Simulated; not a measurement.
# Charge state 0 of Cs_i (4-fold void) in CsBr (Pm-3m), part 2 of 2

Wanted: the geometry of Cs_i (4-fold void) at charge 0 in CsBr (Pm-3m), and the states that it brings. We take a cell of 54 host atoms with 1 Cs put in.

Plane-wave PAW DFT, PBEsol; relaxation and single points of a defect supercell.

So far: Set-up; Geometry, PBEsol.

**3. Levels and charges at this geometry**

Level of this step: plane-wave PAW DFT, PBEsol; single point of a neutral defect supercell on the structure relaxed with PBEsol; PAW set soft_1.

The relaxed structure is kept and the sampling changed to a 2×2×2 shifted mesh. This run also reports how far each state near the gap is spread, and the spin density at the nuclei.

The sampling is now a 2×2×2 shifted mesh.

q0_M1.point/input.yaml

```yaml
crystal:
  checkpoint: "../q0_M1.relax.run"
  host: checkpoint
basis:
  ecutwfc: 420
  xc_grid: 2
hamiltonian:
  xc: pbesol
  pseudopotentials: { kind: paw, paw: { folder: soft_1 }, xc_functional: pbe }
kpoints:
  mp_grid: { grid: [2, 2, 2], shift: [0.5, 0.5, 0.5] }
magnetization:
  spin_polarized: true
  initial_magnetization: 1
  spin_locking: { lock_magnetization: hard }
scf:
  occupations: { method: fermi_dirac, width: 0.01 }
  max_iter: 100
output:
  forces: true
  eigenvalues: true
  charged_corrections:
    epsilon: 2.98
    static_epsilon: 12.13
    defect_position: [0.666667, 0.166667, 0.75]
  eigenstates: { localisation: true }
  populations: true
  efg: {}
checkpoint:
  read: "../q0_M1.relax.run"
  write: "../q0_M1.point.run"
  compress: false
  write_wavefunctions: false
  write_every: 100000
```

Launch:

```sh
$ dft run input.yaml --threads 4 --pin off --max-ram 15073MiB --backend cpu --events-out ev --progress --plain --runs-dir out
```

Numbers of over 12 decimals in the logs are rounded to 6 here.

The program printed:

```text
[...]
crystal.checkpoint: the structure is that of <dir>, a `relax` run, at its step 9: its result, under pbesol at a charge of 0 e; 55 atoms read, 0 with a starting moment; crystal.structure_sha256 for this input is
Cs: output.efg is read without spin–orbit coupling, which moves field gradients at and beside such atoms by some per cent and up to a factor of two; PAW files take it under magnetization.noncollinear and magnetization.spin_orbit
[...]
Crystal: 55 atoms, lattice volume = 2061.928 Å³
Basis set: ecut = 420 eV, 40339 PW (Γ), exchange–correlation on 180×180×180 points (8 copies of the dense FFT grid, shifted against one another)
Bands: 276, of which v1, the nominal top of the filled ones, is band 221 counted from 1 (220 counted from 0)
Symmetry: 1 space group operations
[...]
k-points: 4 of 8 (time reversal used)
[...]
Stability of the state it starts from, as read at its close in the collinear treatment: not read negative (Ritz values of 1 − χ₀K, real part plus size of imaginary part, from 1.0 to 1.6, by its mixing steps under no symmetry); [...]
Starting moments: Σ|m| = 1 μB on 55 of 55 sites; this step starts from the density that it was given
[...]
iter 1 solved again at ethr=2.99e-7 eV; its pass at ethr=3.10e-3 eV (dr2=1.32e-3 eV) is discarded
[...]
SCF iter   6: F=-230383.782034 eV  HF=-230383.782034 eV  |F-HF|=1.16e-10  |Δ(HF+E_count)|=   1.28e-8  Δρ=1.08e-7 (↑1.08e-7 ↓9.58e-8)  dr2=1.98e-9  dr2_m=2.42e-11  M=1.000 μB ∫|m|=1.057 μB  ethr=3.89e-12  ⟨swp⟩=3.8  Hψ=5540  notcnv=0
SCF 1 converged in 6 iterations: F = -230383.782034 eV  dr2 = 1.98e-9
[...]
SCF converged after 6 iterations
[...]
Magnetization: 1.0000 μB (221.0000 up, 220.0000 down)
Absolute magnetization: 1.0590 μB (∫|ρ↑−ρ↓|, with the PAW one-centre terms)
[...]
Per-site moments (μB) at R_I (Å): [(0.000751705, 1.366092), (0.00058726, 1.496622), (0.000706412, 1.462597), [... 52 left out ...]
Free energy (F): -230383.782034 eV
[...]
Internal energy: -230383.782034 eV  (E = F + TS)
E sigma→0 (E₀):  -230383.782034 eV
Entropy (-TS):   -0.000000 eV (-0.000 meV/atom)
Fermi energy:    8.277509 (↑ 8.297470, ↓ 6.138165) eV
[...]
--- Forces (eV/Å), atoms counted from 1 ---
  atom   1  Cs    -0.00124134     0.00014679    -0.00035644
  atom   2  Br     0.00022193    -0.00070169    -0.00089456
  [... 19 atoms left out ...]
  atom  22  Br    -0.00174878     0.00283875     0.00125182
  [... 1 atom left out ...]
  atom  24  Br    -0.00218111     0.00524228     0.00049553
  [... 12 atoms left out ...]
  atom  37  Cs     0.00035995     0.00440855     0.00093627
  [... 2 atoms left out ...]
  atom  40  Br    -0.00334187    -0.00203645     0.00342814
  atom  41  Cs    -0.00230298    -0.00313973    -0.00630202
  atom  42  Br     0.00162746    -0.00860413     0.00207064
  atom  43  Cs     0.00137349     0.00412247    -0.00289177
  [... 3 atoms left out ...]
  atom  47  Cs     0.00288713     0.00402801     0.00088409
  atom  48  Br    -0.00106573     0.00172691    -0.00173954
  [... 6 atoms left out ...]
  atom  55  Cs    -0.00249335    -0.00226011     0.01041969
  max |Σ_I F_I| component: 5.50e-6 eV/Å
--- PAW observables at the nuclei: V_zz in 10²¹ V/m², potentials from the cell's mean, atoms counted from 1 ---
  [... 42 lines on atoms farther from the defect left out ...]
  atom  22  Br V_zz =    -1.632601   η = 0.1748   by run symmetry: allowed
            electrostatic potential = -4908.236013 V   contact ρ = 300927.708017 e/Å³   contact ρ_s (e/Å³): all electrons +0.068043, valence +0.068780
  [... 2 lines on atoms farther from the defect left out ...]
  atom  24  Br V_zz =    -5.197736   η = 0.0059   by run symmetry: allowed
[...]
atom  37  Cs V_zz =    +4.699523   η = 0.2242   by run symmetry: allowed
[...]
atom  40  Br V_zz =    -1.647059   η = 0.1678   by run symmetry: allowed
[...]
atom  41  Cs V_zz =    +5.012742   η = 0.7250   by run symmetry: allowed
[...]
atom  42  Br V_zz =    -5.222363   η = 0.0086   by run symmetry: allowed
[...]
atom  43  Cs V_zz =    +4.755203   η = 0.2254   by run symmetry: allowed
[...]
atom  47  Cs V_zz =    +4.962285   η = 0.7857   by run symmetry: allowed
[...]
atom  48  Br V_zz =    +1.569396   η = 0.3768   by run symmetry: allowed
[...]
atom  55  Cs V_zz =   -16.643436   η = 0.6984   by run symmetry: allowed
[...]
--- Band table (eV; the first three rows and the last of 8) ---
[...]
[... further k-points left out ...]
--- Löwdin populations: 55 sites ---
  site symbol       q [e]    m [muB]
     0     Cs      8.2473     0.0030
     1     Br      7.6648     0.0005
  [... 19 atoms left out ...]
    21     Br      7.6608     0.0035
  [... 1 atom left out ...]
    23     Br      7.6683     0.0037
  [... 12 atoms left out ...]
    36     Cs      8.2443     0.0201
  [... 2 atoms left out ...]
    39     Br      7.6608     0.0036
    40     Cs      8.2430     0.0373
    41     Br      7.6683     0.0037
    42     Cs      8.2440     0.0197
  [... 3 atoms left out ...]
    46     Cs      8.2424     0.0368
    47     Br      7.6581     0.0025
  [... 6 atoms left out ...]
    54     Cs      8.2691     0.0988
  spilling = 0.007166 (of n_electrons = 441.000000)
```

Elapsed: 5.8 min, on 4 threads of Arm Neoverse V2, shared host; peak memory 10 GiB.

Reading the cycles: dr2 is the Hartree energy of the density residual (eV), the measure of convergence; HF is the Harris–Foulkes estimate of the energy, which meets the free energy F at convergence.

Under PBEsol at a 2×2×2 shifted mesh the largest force component on this structure is 0.01 eV/Å.

From eigenstates.tsv, first k-point; energies on the run's zero. The participation number counts the atoms that a state is spread over, of 55; bands count from 0.

```csv
spin,band,energy (eV),occupation,participation,largest share on,share
down,214,3.406,1.00,11.2,Br6,0.23
down,215,3.417,1.00,16.2,Br20,0.13
down,216,3.425,1.00,13.6,Br6,0.20
down,217,3.439,1.00,14.4,Br6,0.20
down,218,3.504,1.00,8.2,Br42,0.21
down,219,3.848,1.00,3.0,Br6,0.50
down,220,8.428,0.00,48.1,Cs55,0.05
down,221,8.521,0.00,36.6,Cs55,0.07
down,222,8.576,0.00,41.4,Cs53,0.05
down,223,8.699,0.00,41.0,Cs55,0.06
down,224,8.811,0.00,19.0,Cs55,0.16
up,215,3.414,1.00,16.0,Br20,0.14
up,216,3.424,1.00,12.5,Br6,0.22
up,217,3.437,1.00,13.1,Br6,0.22
up,218,3.502,1.00,8.2,Br42,0.21
up,219,3.845,1.00,3.0,Br6,0.50
up,220,8.126,1.00,12.0,Cs55,0.22
up,221,8.469,0.00,41.0,Cs37,0.06
up,222,8.514,0.00,42.7,Cs41,0.05
up,223,8.624,0.00,23.1,Cs55,0.14
up,224,8.649,0.00,15.5,Cs55,0.20
up,225,8.680,0.00,31.8,Cs55,0.09
```

Under PBEsol at the first k-point of a 2×2×2 shifted mesh, the highest filled state is spin up, spread over 12 of 55 atoms, and the lowest empty one, 0.30 eV above it, is spin down, spread over 48 of 55 atoms.

Löwdin populations of the atoms near the centre, and their excess over far atoms of the same element, which can also hold differences between inequivalent host sites (the log counts sites from 0):

| atom | distance from the centre (Å) | electrons | excess |
| --- | --- | --- | --- |
| Cs55 | 0.07 | 8.269 | 0.021 |
| Br42 | 3.13 | 7.668 | 0.003 |
| Br24 | 3.13 | 7.668 | 0.003 |
| Cs41 | 3.29 | 8.243 | -0.005 |
| Cs47 | 3.29 | 8.242 | -0.005 |
| Br40 | 3.62 | 7.661 | -0.005 |
| Br22 | 3.62 | 7.661 | -0.005 |
| Cs43 | 3.84 | 8.244 | -0.004 |

The largest moments in the atoms' spheres: Cs55 0.05, Cs41 0.03, Cs47 0.03, Cs37 0.03, Cs43 0.03, Cs45 0.01 μB.

Isotropic hyperfine couplings from the contact spin densities (Fermi contact term with core polarisation, no dipolar part), the largest:

| atom | isotope | distance from the centre (Å) | contact spin density (e/Å³) | A (MHz) |
| --- | --- | --- | --- | --- |
| Cs55 | 133Cs | 0.07 | 5.84 | 510.8 |
| Cs41 | 133Cs | 3.29 | 3.19 | 279.4 |
| Cs47 | 133Cs | 3.29 | 3.15 | 275.4 |
| Br30 | 79Br | 4.85 | 0.653 | 108.8 |
| Br54 | 79Br | 4.86 | 0.650 | 108.2 |
| Br48 | 79Br | 4.85 | 0.642 | 106.9 |
| Br36 | 79Br | 4.86 | 0.623 | 103.7 |
| Cs45 | 133Cs | 5.89 | 1.11 | 97.1 |
| Cs39 | 133Cs | 5.88 | 1.09 | 95.4 |
| Cs37 | 133Cs | 3.84 | 0.890 | 77.9 |

**4. Summary of results**

- charge: 0
- total moment: 1.00 μB, locked in the input
- energy gained in the first finished relaxation of this state as set up: 12.60 eV, from the start as set up
- largest displacement from the places given at the start: 0.96 Å
- neighbours of Cs55: Br 3.09, Br 3.09, Cs 3.33, Cs 3.33, Br 3.68, Br 3.68 Å
- highest filled state at the first k-point: spin up, spread over 12 of 55 atoms
- lowest empty state at the first k-point: 0.30 eV above it, spin down, spread over 48 of 55 atoms

At charge 0 the cell relaxes by 12.60 eV from its start (a figure that depends in part on that start) in its first finished relaxation; after the last one (PBEsol) atoms stand up to 0.96 Å from the places given at the start; at the first k-point the highest filled state is spread over 12 of 55 atoms and the lowest empty one lies 0.30 eV above it. The energy fell by 12.602 eV from the randomly displaced start; against the sites as typed, Cs47 ends farthest off, by 0.96 Å, once the mean shift is taken out. Under PBEsol the spin or a carrier reads as spread out; as far as it is, those hyperfine couplings shrink as the cell grows and aren't those of a centre alone. Keep in mind: PBEsol makes the gap too small and tends to spread out bound carriers; spin–orbit coupling, which can matter with heavy atoms, is left out.

[Logs are printed without paths, hosts, clocks, repeated set-up lines and the standing remarks that a program may print on its own settings, such as how far it seeks lower states.]

[Hosts, paths, dates, database ids (printed as entryN), source tags and the programs' standing remarks are cut or masked in the printed files.]

[A defect's name tells the site on which it was built; relaxed atoms can leave that site.]

[For some hosts the program warned that the k-mesh of the response run may be too coarse for force constants and the static dielectric constant; such warnings are not shown here.]
